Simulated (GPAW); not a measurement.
# Near-edge structure at the O K edge of NaHO (P2_1)

What does one-electron theory with a core hole give for the O K edge of NaHO (P2_1)?

Calculated with GPAW 26.7.0; X-ray absorption from dipole matrix elements to empty bands, plane-wave PAW LDA.

This is a report of a sequence of runs, with most program output left out.

## Step 1: The starting structure

It takes space group P2_1 (No. 4, monoclinic). The conventional cell has a = 3.426 Å, b = 3.346 Å, c = 5.295 Å, α = 90.00°, β = 107.30°, γ = 90.00°. Na has 5 O at 2.30 to 2.49 Å and 3 H at 2.37 to 2.56 Å nearest. Nearest to O lie 2 H at 0.97 to 1.97 Å and 5 Na at 2.30 to 2.49 Å. Nearest to H lie 2 O at 0.97 to 1.97 Å and 2 H at 1.84 Å and 3 Na at 2.37 to 2.56 Å. Farther neighbours and most contacts between anions are not listed.

Coordinates:

```cif
data_structure
_symmetry_space_group_name_H-M 'P2_1'
_symmetry_Int_Tables_number 4
_cell_length_a 3.4259
_cell_length_b 3.3464
_cell_length_c 5.2952
_cell_angle_alpha 90.000
_cell_angle_beta 107.300
_cell_angle_gamma 90.000
_cell_volume 57.96
loop_
_atom_site_label
_atom_site_type_symbol
_atom_site_symmetry_multiplicity
_atom_site_Wyckoff_symbol
_atom_site_fract_x
_atom_site_fract_y
_atom_site_fract_z
_atom_site_occupancy
Na1 Na 2 a 0.84054 0.29660 0.69438 1
O1 O 2 a 0.63468 0.27380 0.23872 1
H1 H 2 a 0.54120 0.42955 0.07654 1
```

## Step 2: The field without a hole

The ground state comes first: it tells whether the system has a gap, which decides how the excited electron is treated.

Contents of scf.py:

```python
import numpy as np
from ase import Atoms
from ase.parallel import parprint, paropen
from gpaw import GPAW, PW, FermiDirac, Mixer, MixerDif, setup_paths
from gpaw.test import gen
setup_paths.insert(0, '.')
gen('O', name='nch1s', xcname='LDA', corehole=(1, 0, 0), write_xml=True)
from gpaw.mpi import world
world.barrier()

atoms = Atoms('Na2O2H2',
    cell=[[3.42586997, 0, 0],
     [0, 3.3464428, 0],
     [-1.57462326, 0, 5.05565968]],
    scaled_positions=[[0.84053563, 0.29660335, 0.69438083],
     [0.15946437, 0.79660335, 0.30561917],
     [0.63467916, 0.27380271, 0.23872416],
     [0.36532084, 0.77380271, 0.76127584],
     [0.54120049, 0.42955394, 0.07654379],
     [0.45879951, 0.92955394, 0.92345621]],
    pbc=True)
atoms.calc = calc = GPAW(legacy_gpaw=True, mode=PW(500, force_complex_dtype=True), xc='LDA', setups={2: 'nch1s'},
    kpts={'size': (8, 7, 5), 'gamma': True}, occupations=FermiDirac(0.05),
    charge=0, mixer=Mixer(0.1, 5, 50), maxiter=150,
    convergence={'density': 0.0001, 'eigenstates': 1e-6}, txt='scf.txt')
energy = atoms.get_potential_energy() + calc.get_reference_energy()
ef = calc.get_fermi_level()
out = dict(energy=energy, fermi=ef, forces=atoms.get_forces().tolist())
parprint(f'all-electron energy {energy:.4f} eV, Fermi level {ef:.4f} eV')
ev = np.array([[calc.get_eigenvalues(k, s) for k in range(len(calc.get_ibz_k_points()))] for s in range(calc.get_number_of_spins())])
out['homo'], out['lumo'], out['counts'] = ev[ev < ef].max(), ev[ev > ef].min(), sorted(set((ev < ef).sum((0, 2)).tolist()))
out['filled'] = (ev[:, 0] < ef).sum(1).tolist()
import json
with paropen('out.json', 'w') as f:
    json.dump(out, f)
```

Run with:

```console
OMP_NUM_THREADS=1 mpirun -n 4 gpaw python scf.py
```

Wall time 18 s (4 MPI ranks of AMD EPYC 7R43, shared host); peak memory 0.21 GiB; 72 s of CPU time.

The mesh shows a gap of 3.43 eV, so the hole is first treated in a charged cell, without the excited electron.

## Step 3: Spectrum without a core hole, O atom 3

Without a hole the spectrum is the empty density of states of the right symmetry on the absorber, weighted by matrix elements. It needs only the small cell and serves as the baseline. The data set with a hole of occupation 0 only carries the core orbital.

The absorber has 1 H at 0.97 Å, 3 Na at 2.30 to 2.38 Å and 2 Na at 2.46 to 2.49 Å (6-fold, site symmetry 1).

Contents of xas.py:

```python
import numpy as np
from ase import Atoms
from ase.parallel import parprint, paropen
from gpaw import GPAW, PW, FermiDirac, Mixer, MixerDif, setup_paths
from gpaw.test import gen
setup_paths.insert(0, '.')
gen('O', name='nch1s', xcname='LDA', corehole=(1, 0, 0), write_xml=True)
from gpaw.mpi import world
world.barrier()

atoms = Atoms('Na2O2H2',
    cell=[[3.42586997, 0, 0],
     [0, 3.3464428, 0],
     [-1.57462326, 0, 5.05565968]],
    scaled_positions=[[0.84053563, 0.29660335, 0.69438083],
     [0.15946437, 0.79660335, 0.30561917],
     [0.63467916, 0.27380271, 0.23872416],
     [0.36532084, 0.77380271, 0.76127584],
     [0.54120049, 0.42955394, 0.07654379],
     [0.45879951, 0.92955394, 0.92345621]],
    pbc=True)
atoms.calc = calc = GPAW(legacy_gpaw=True, mode=PW(500, force_complex_dtype=True), xc='LDA', setups={2: 'nch1s'},
    kpts={'size': (8, 7, 5), 'gamma': True}, occupations=FermiDirac(0.02),
    charge=0, mixer=Mixer(0.1, 5, 50), maxiter=150,
    convergence={'density': 0.0001, 'eigenstates': 1e-6}, txt='scf.txt')
energy = atoms.get_potential_energy() + calc.get_reference_energy()
ef = calc.get_fermi_level()
out = dict(energy=energy, fermi=ef, forces=atoms.get_forces().tolist())
parprint(f'all-electron energy {energy:.4f} eV, Fermi level {ef:.4f} eV')
ev = np.array([[calc.get_eigenvalues(k, s) for k in range(len(calc.get_ibz_k_points()))] for s in range(calc.get_number_of_spins())])
out['homo'], out['lumo'], out['counts'] = ev[ev < ef].max(), ev[ev > ef].min(), sorted(set((ev < ef).sum((0, 2)).tolist()))
out['filled'] = (ev[:, 0] < ef).sum(1).tolist()

from ase.units import Ha
from gpaw.xas import dipole_matrix_elements
nb = int(calc.get_number_of_electrons() / 2) + 38
top = nb
nscf = calc.fixed_density(kpts={'size': (7, 7, 5), 'gamma': True},
    convergence={'eigenstates': 1.0}, txt='nscf.txt')
nscf.diagonalize_full_hamiltonian(nbands=nb)
cell = atoms.cell.array
ops = [cell.T @ U.T @ np.linalg.inv(cell.T) for U in nscf.wfs.kd.symmetry.op_scc]
filled = [14]  # bands filled in the ground state, by spin
E = np.arange(-25, 34, 0.1)
fwhm = np.interp(E, [4, 25], [0.9, 3.5])
Y, X, zero, highest = 0, 0, 1e9, 1e9
for spin in range(nscf.get_number_of_spins()):
    wfs = nscf.wfs
    mine = wfs.bd.get_slice()  # this rank's bands
    A = dipole_matrix_elements(wfs.setups[2])
    eps = np.zeros((wfs.kd.nibzkpts, nb))
    d = np.zeros((3, A.shape[1], wfs.kd.nibzkpts, nb), complex)
    for kpt in wfs.kpt_u:
        if kpt.s == spin and 2 in kpt.P_ani:
            eps[kpt.k, mine] = kpt.eps_n * Ha
            d[:, :, kpt.k, mine] = (kpt.weight * wfs.nspins / 2) ** 0.5 * np.inner(A, kpt.P_ani[2])
    world.sum(eps)
    world.sum(d)
    T = np.einsum('amkn,bmkn->abkn', d, d.conj()).real
    T = sum(np.einsum('ai,ijkn,bj->abkn', R, T, R) for R in ops) / len(ops)
    empty = np.ones_like(eps, bool) & (np.arange(nb) >= filled[spin])
    zero, highest = min(zero, eps[empty].min()), min(highest, eps[:, top - 1].min())
    lines = [(eps, T, empty)] if spin == 0 else lines + [(eps, T, empty)]
for eps, T, empty in lines:
    f = np.einsum('aakn->akn', T).reshape(3, -1)
    x = eps.ravel() - zero
    w = np.interp(x, E, fwhm) / 2.35482
    g = np.exp(-0.5 * ((E[:, None] - x) / w) ** 2) / (w * (2 * np.pi) ** 0.5)
    Y = Y + (f * empty.ravel()) @ g.T
    X = X + (f * ~empty.ravel()) @ g.T
out.update(E=E.round(2).tolist(), xas=Y.tolist(), xes=X.tolist(), zero=zero, valid=highest - zero, nk=len(eps), nb=nb)
for i in range(0, len(E), 10):
    parprint(f'{E[i]:7.2f}', *(f'{v:10.3e}' for v in Y[:, i]))
import json
with paropen('out.json', 'w') as f:
    json.dump(out, f)
```

Run with:

```console
OMP_NUM_THREADS=1 mpirun -n 4 gpaw python xas.py
```

The job ended after 2.6 min (4 MPI ranks; peak memory 0.46 GiB).

The O K spectrum, O atom 3, no core hole (energy from the lowest empty level; intensity scaled to a mean of 1 over the first 20 eV; polarised curves are means over the symmetry-equivalent atoms):

```csv
E (eV),isotropic,ε ∥ x,ε ∥ y,ε ∥ z
-2.0,0.00,0.00,0.00,0.00
-1.5,0.00,0.00,0.00,0.00
-1.0,0.00,0.00,0.00,0.00
-0.5,0.00,0.00,0.00,0.00
0.0,0.01,0.01,0.01,0.02
0.5,0.06,0.05,0.06,0.08
1.0,0.15,0.13,0.12,0.19
1.5,0.27,0.23,0.21,0.36
2.0,0.45,0.43,0.41,0.50
2.5,0.53,0.55,0.47,0.56
3.0,0.69,0.75,0.65,0.67
3.5,0.96,1.06,0.88,0.93
4.0,1.12,1.48,0.82,1.05
4.5,1.26,1.64,0.88,1.26
5.0,1.21,1.26,0.97,1.39
5.5,1.43,1.16,1.31,1.81
6.0,2.02,1.36,2.18,2.51
6.5,2.40,1.59,2.72,2.90
7.0,2.45,1.78,2.65,2.93
7.5,2.22,1.61,2.47,2.59
8.0,1.77,1.17,2.17,1.96
8.5,1.33,0.79,1.79,1.40
9.0,1.05,0.62,1.49,1.04
9.5,0.92,0.62,1.26,0.87
10.0,0.88,0.75,1.03,0.87
10.5,0.89,0.92,0.83,0.92
11.0,0.88,1.05,0.68,0.90
11.5,0.86,1.13,0.61,0.83
12.0,0.88,1.18,0.64,0.83
12.5,0.96,1.19,0.76,0.92
13.0,1.02,1.12,0.90,1.04
13.5,1.02,1.00,0.96,1.11
14.0,0.97,0.85,0.94,1.12
14.5,0.90,0.73,0.89,1.09
15.0,0.85,0.67,0.82,1.06
15.5,0.80,0.64,0.75,1.02
16.0,0.75,0.64,0.66,0.96
16.5,0.70,0.64,0.59,0.88
17.0,0.67,0.66,0.56,0.79
17.5,0.67,0.73,0.58,0.71
18.0,0.72,0.83,0.65,0.67
18.5,0.80,0.95,0.76,0.69
19.0,0.89,1.06,0.88,0.74
19.5,0.99,1.16,0.98,0.82
20.0,1.06,1.22,1.04,0.91
20.5,1.10,1.25,1.06,0.99
21.0,1.10,1.24,1.04,1.03
21.5,1.08,1.18,1.02,1.05
22.0,1.05,1.10,1.00,1.05
22.5,1.01,0.99,0.98,1.05
23.0,0.97,0.89,0.97,1.06
23.5,0.94,0.81,0.95,1.07
24.0,0.93,0.75,0.93,1.10
24.5,0.91,0.71,0.90,1.12
25.0,0.89,0.68,0.86,1.13
25.5,0.86,0.66,0.80,1.13
26.0,0.82,0.63,0.74,1.10
26.5,0.77,0.60,0.67,1.05
27.0,0.71,0.55,0.61,0.98
27.5,0.65,0.51,0.56,0.89
28.0,0.60,0.47,0.53,0.80
28.5,0.56,0.45,0.52,0.72
29.0,0.55,0.44,0.54,0.66
29.5,0.55,0.44,0.58,0.62
30.0,0.56,0.45,0.63,0.61
30.5,0.59,0.47,0.67,0.62
31.0,0.61,0.49,0.72,0.63
31.5,0.64,0.51,0.74,0.65
32.0,0.65,0.53,0.76,0.67
```

Main maxima below 24 eV (height): 6.8 eV (2.47), 13.3 eV (1.03) and 20.9 eV (1.11). A K edge sees empty p states on the absorber.

The same matrix elements for filled bands give the O K emission of O atom 3 (ground-state approximation; energy from the lowest empty level, largest value 1):

```csv
E (eV),emission
-24.00,0.00
-23.25,0.00
-22.50,0.00
-21.75,0.00
-21.00,0.01
-20.25,0.02
-19.50,0.01
-18.75,0.00
-18.00,0.00
-17.25,0.00
-16.50,0.00
-15.75,0.00
-15.00,0.00
-14.25,0.00
-13.50,0.00
-12.75,0.00
-12.00,0.00
-11.25,0.00
-10.50,0.00
-9.75,0.00
-9.00,0.03
-8.25,0.33
-7.50,0.27
-6.75,0.04
-6.00,0.02
-5.25,0.22
-4.50,0.84
-3.75,0.75
-3.00,0.07
-2.25,0.00
-1.50,0.00
-0.75,0.00
0.00,0.00
0.75,0.00
1.50,0.00
2.25,0.00
3.00,0.00
```

Emission maxima: -8.0 eV (0.39) and -4.2 eV (1.00).

## Step 4: Reference energy of the supercell

The photon energy needs a difference of total energies, so the cell and mesh of the coming hole run are first run without a hole.

Contents of scf.py:

```python
import numpy as np
from ase import Atoms
from ase.parallel import parprint, paropen
from gpaw import GPAW, PW, FermiDirac, Mixer, MixerDif, setup_paths
from gpaw.test import gen
setup_paths.insert(0, '.')
gen('O', name='nch1s', xcname='LDA', corehole=(1, 0, 0), write_xml=True)
from gpaw.mpi import world
world.barrier()

atoms = Atoms('Na4O4H4',
    cell=[[-3.42586997, 3.3464428, 0],
     [-3.42586997, -3.3464428, 0],
     [1.85124672, 0, 5.05565968]],
    scaled_positions=[[0.07522427, 0.77862093, 0.69438083],
     [0.57522427, 0.27862093, 0.69438083],
     [0.47137907, 0.67477572, 0.30561917],
     [0.97137907, 0.17477572, 0.30561917],
     [0.93892385, 0.66512115, 0.23872416],
     [0.43892385, 0.16512114, 0.23872416],
     [0.58487886, 0.81107615, 0.76127584],
     [0.08487885, 0.31107615, 0.76127584],
     [0.98244862, 0.55289468, 0.07654379],
     [0.48244862, 0.05289468, 0.07654379],
     [0.69710532, 0.76755138, 0.92345621],
     [0.19710532, 0.26755138, 0.92345621]],
    pbc=True)
atoms.calc = calc = GPAW(legacy_gpaw=True, mode=PW(500, force_complex_dtype=True), xc='LDA', setups={4: 'nch1s'},
    kpts={'size': (4, 4, 4), 'gamma': True}, occupations=FermiDirac(0.02),
    charge=0, mixer=Mixer(0.1, 5, 50), maxiter=150,
    convergence={'density': 0.0001, 'eigenstates': 1e-6}, txt='scf.txt')
energy = atoms.get_potential_energy() + calc.get_reference_energy()
ef = calc.get_fermi_level()
out = dict(energy=energy, fermi=ef, forces=atoms.get_forces().tolist())
parprint(f'all-electron energy {energy:.4f} eV, Fermi level {ef:.4f} eV')
ev = np.array([[calc.get_eigenvalues(k, s) for k in range(len(calc.get_ibz_k_points()))] for s in range(calc.get_number_of_spins())])
out['homo'], out['lumo'], out['counts'] = ev[ev < ef].max(), ev[ev > ef].min(), sorted(set((ev < ef).sum((0, 2)).tolist()))
out['filled'] = (ev[:, 0] < ef).sum(1).tolist()
import json
with paropen('out.json', 'w') as f:
    json.dump(out, f)
```

Run with:

```console
OMP_NUM_THREADS=1 mpirun -n 4 gpaw python scf.py
```

The job ended after 26 s (4 MPI ranks; peak memory 0.24 GiB; 1.7 min of CPU time).

Reference energy: -25813.329 eV with the cores included.

## Step 5: Spectrum with FCH, O atom 3

The holes are 4.8 Å apart. In GPAW the data set carries the hole's charge, so charge=0 means a charged cell and charge=-1 a neutral one. The excited electron is left out and a uniform background balances the charge. After the field has converged, empty bands are computed with the density fixed and the dipole matrix elements are summed.

Contents of xas.py:

```python
import numpy as np
from ase import Atoms
from ase.parallel import parprint, paropen
from gpaw import GPAW, PW, FermiDirac, Mixer, MixerDif, setup_paths
from gpaw.test import gen
setup_paths.insert(0, '.')
gen('O', name='fch1s', xcname='LDA', corehole=(1, 0, 1), write_xml=True)
from gpaw.mpi import world
world.barrier()

atoms = Atoms('Na4O4H4',
    cell=[[-3.42586997, 3.3464428, 0],
     [-3.42586997, -3.3464428, 0],
     [1.85124672, 0, 5.05565968]],
    scaled_positions=[[0.07522427, 0.77862093, 0.69438083],
     [0.57522427, 0.27862093, 0.69438083],
     [0.47137907, 0.67477572, 0.30561917],
     [0.97137907, 0.17477572, 0.30561917],
     [0.93892385, 0.66512115, 0.23872416],
     [0.43892385, 0.16512114, 0.23872416],
     [0.58487886, 0.81107615, 0.76127584],
     [0.08487885, 0.31107615, 0.76127584],
     [0.98244862, 0.55289468, 0.07654379],
     [0.48244862, 0.05289468, 0.07654379],
     [0.69710532, 0.76755138, 0.92345621],
     [0.19710532, 0.26755138, 0.92345621]],
    pbc=True)
atoms.calc = calc = GPAW(legacy_gpaw=True, mode=PW(500, force_complex_dtype=True), xc='LDA', setups={4: 'fch1s'},
    kpts={'size': (4, 4, 4), 'gamma': True}, occupations=FermiDirac(0.02),
    charge=0, mixer=Mixer(0.1, 5, 50), maxiter=150,
    convergence={'density': 0.0001, 'eigenstates': 1e-6}, txt='scf.txt')
energy = atoms.get_potential_energy() + calc.get_reference_energy()
ef = calc.get_fermi_level()
out = dict(energy=energy, fermi=ef, forces=atoms.get_forces().tolist())
parprint(f'all-electron energy {energy:.4f} eV, Fermi level {ef:.4f} eV')
ev = np.array([[calc.get_eigenvalues(k, s) for k in range(len(calc.get_ibz_k_points()))] for s in range(calc.get_number_of_spins())])
out['homo'], out['lumo'], out['counts'] = ev[ev < ef].max(), ev[ev > ef].min(), sorted(set((ev < ef).sum((0, 2)).tolist()))
out['filled'] = (ev[:, 0] < ef).sum(1).tolist()

from ase.units import Ha
from gpaw.xas import dipole_matrix_elements
nb = int(calc.get_number_of_electrons() / 2) + 72
top, nb = nb, nb + 8 + nb // 12
nscf = calc.fixed_density(kpts={'size': (5, 5, 5), 'gamma': True}, nbands=nb,
    convergence={'bands': top, 'eigenstates': 5e-3}, maxiter=60, txt='nscf.txt')
cell = atoms.cell.array
ops = [cell.T @ U.T @ np.linalg.inv(cell.T) for U in nscf.wfs.kd.symmetry.op_scc]
filled = [28]  # bands filled in the ground state, by spin
E = np.arange(-6, 34, 0.1)
fwhm = np.interp(E, [4, 25], [0.9, 3.5])
Y, X, zero, highest = 0, 0, 1e9, 1e9
for spin in range(nscf.get_number_of_spins()):
    wfs = nscf.wfs
    mine = wfs.bd.get_slice()  # this rank's bands
    A = dipole_matrix_elements(wfs.setups[4])
    eps = np.zeros((wfs.kd.nibzkpts, nb))
    d = np.zeros((3, A.shape[1], wfs.kd.nibzkpts, nb), complex)
    for kpt in wfs.kpt_u:
        if kpt.s == spin and 4 in kpt.P_ani:
            eps[kpt.k, mine] = kpt.eps_n * Ha
            d[:, :, kpt.k, mine] = (kpt.weight * wfs.nspins / 2) ** 0.5 * np.inner(A, kpt.P_ani[4])
    world.sum(eps)
    world.sum(d)
    T = np.einsum('amkn,bmkn->abkn', d, d.conj()).real
    T = sum(np.einsum('ai,ijkn,bj->abkn', R, T, R) for R in ops) / len(ops)
    empty = np.ones_like(eps, bool) & (np.arange(nb) >= filled[spin])
    zero, highest = min(zero, eps[empty].min()), min(highest, eps[:, top - 1].min())
    lines = [(eps, T, empty)] if spin == 0 else lines + [(eps, T, empty)]
for eps, T, empty in lines:
    f = np.einsum('aakn->akn', T).reshape(3, -1)
    x = eps.ravel() - zero
    w = np.interp(x, E, fwhm) / 2.35482
    g = np.exp(-0.5 * ((E[:, None] - x) / w) ** 2) / (w * (2 * np.pi) ** 0.5)
    Y = Y + (f * empty.ravel()) @ g.T
    X = X + (f * ~empty.ravel()) @ g.T
out.update(E=E.round(2).tolist(), xas=Y.tolist(), xes=X.tolist(), zero=zero, valid=highest - zero, nk=len(eps), nb=nb)
for i in range(0, len(E), 10):
    parprint(f'{E[i]:7.2f}', *(f'{v:10.3e}' for v in Y[:, i]))
import json
with paropen('out.json', 'w') as f:
    json.dump(out, f)
```

Run with:

```console
OMP_NUM_THREADS=1 mpirun -n 4 gpaw python xas.py
```

Run time: 89 s. Hardware: 4 MPI ranks; peak memory 0.41 GiB.

The O K spectrum, O atom 3, full core hole (charged cell) (energy from the lowest empty level; intensity scaled to a mean of 1 over the first 20 eV; polarised curves are means over the symmetry-equivalent atoms):

```csv
E (eV),isotropic,ε ∥ x,ε ∥ y,ε ∥ z
-2.0,0.00,0.00,0.00,0.00
-1.5,0.00,0.00,0.00,0.00
-1.0,0.00,0.00,0.00,0.00
-0.5,0.00,0.00,0.00,0.01
0.0,0.02,0.01,0.02,0.05
0.5,0.09,0.03,0.07,0.18
1.0,0.22,0.08,0.16,0.43
1.5,0.48,0.17,0.35,0.92
2.0,0.82,0.24,0.62,1.60
2.5,0.88,0.28,0.70,1.67
3.0,1.00,0.74,1.10,1.17
3.5,1.44,1.26,1.54,1.52
4.0,1.82,1.60,1.55,2.30
4.5,2.26,1.83,1.84,3.11
5.0,2.23,1.38,1.98,3.34
5.5,2.40,1.18,2.60,3.44
6.0,2.45,1.37,3.05,2.93
6.5,2.05,1.42,2.51,2.20
7.0,1.54,1.29,1.79,1.56
7.5,1.21,1.14,1.40,1.09
8.0,0.93,0.91,1.13,0.74
8.5,0.69,0.64,0.89,0.54
9.0,0.61,0.52,0.79,0.52
9.5,0.60,0.55,0.69,0.57
10.0,0.61,0.68,0.52,0.63
10.5,0.65,0.84,0.40,0.71
11.0,0.68,0.94,0.38,0.73
11.5,0.71,0.98,0.41,0.72
12.0,0.75,1.00,0.49,0.74
12.5,0.81,1.00,0.62,0.82
13.0,0.87,0.95,0.75,0.92
13.5,0.90,0.86,0.85,1.00
14.0,0.88,0.76,0.87,1.02
14.5,0.84,0.68,0.84,0.99
15.0,0.79,0.65,0.78,0.94
15.5,0.75,0.65,0.72,0.87
16.0,0.72,0.68,0.65,0.81
16.5,0.69,0.73,0.61,0.75
17.0,0.69,0.79,0.59,0.69
17.5,0.72,0.87,0.63,0.65
18.0,0.78,0.96,0.72,0.66
18.5,0.86,1.05,0.83,0.70
19.0,0.94,1.10,0.95,0.78
19.5,1.01,1.12,1.02,0.87
20.0,1.04,1.10,1.05,0.96
20.5,1.04,1.06,1.03,1.04
21.0,1.02,0.99,0.98,1.08
21.5,0.98,0.90,0.94,1.10
22.0,0.94,0.82,0.90,1.10
22.5,0.91,0.74,0.88,1.10
23.0,0.88,0.68,0.86,1.09
23.5,0.86,0.65,0.84,1.09
24.0,0.84,0.63,0.82,1.08
24.5,0.83,0.63,0.79,1.06
25.0,0.81,0.63,0.76,1.03
25.5,0.77,0.62,0.72,0.98
26.0,0.73,0.60,0.67,0.92
26.5,0.68,0.57,0.62,0.84
27.0,0.62,0.53,0.57,0.76
27.5,0.57,0.49,0.55,0.68
28.0,0.54,0.45,0.54,0.61
28.5,0.52,0.44,0.56,0.56
29.0,0.52,0.44,0.59,0.52
29.5,0.53,0.45,0.64,0.51
30.0,0.56,0.48,0.68,0.52
30.5,0.59,0.50,0.72,0.53
31.0,0.61,0.53,0.74,0.56
31.5,0.63,0.55,0.75,0.58
32.0,0.63,0.56,0.74,0.59
```

Main maxima below 24 eV (height): 5.8 eV (2.49), 13.5 eV (0.90) and 20.3 eV (1.04). 

The hole costs E(hole) − E(ground) = 531.86 eV, and the lowest empty level of the hole cell on the spectrum's mesh lies at 3.10 eV, which puts the zero at 534.96 eV. One term is added: -8.83 eV, since the hole is spin-paired here and a spin-polarised one costs that much less in the free atom (computed apart). The photon energy is then 526.13 eV. The functional and the charged cell's background leave an error in such absolute values: in the free atom LDA prices this hole 4.1 eV below PBE (computed apart), and PBE is itself good to a few eV.

(Part 1 of 2 ends here.)

[Logs are printed without paths, hosts, clocks, repeated set-up lines and the standing remarks that a program may print on its own settings, such as how far it seeks lower states.]

[Hosts, paths, dates, database ids (printed as entryN), source tags and the programs' standing remarks are cut or masked in the printed files.]

[Lists of maxima count a maximum above −3 eV only where it reaches 4 % of the highest in the window and stands out from its surroundings by 2 % of it (1.5 % where it reaches 55 %); shoulders and weaker maxima are passed over, and of the rest the first, up to two pre-edge ones and the few strongest are named.]
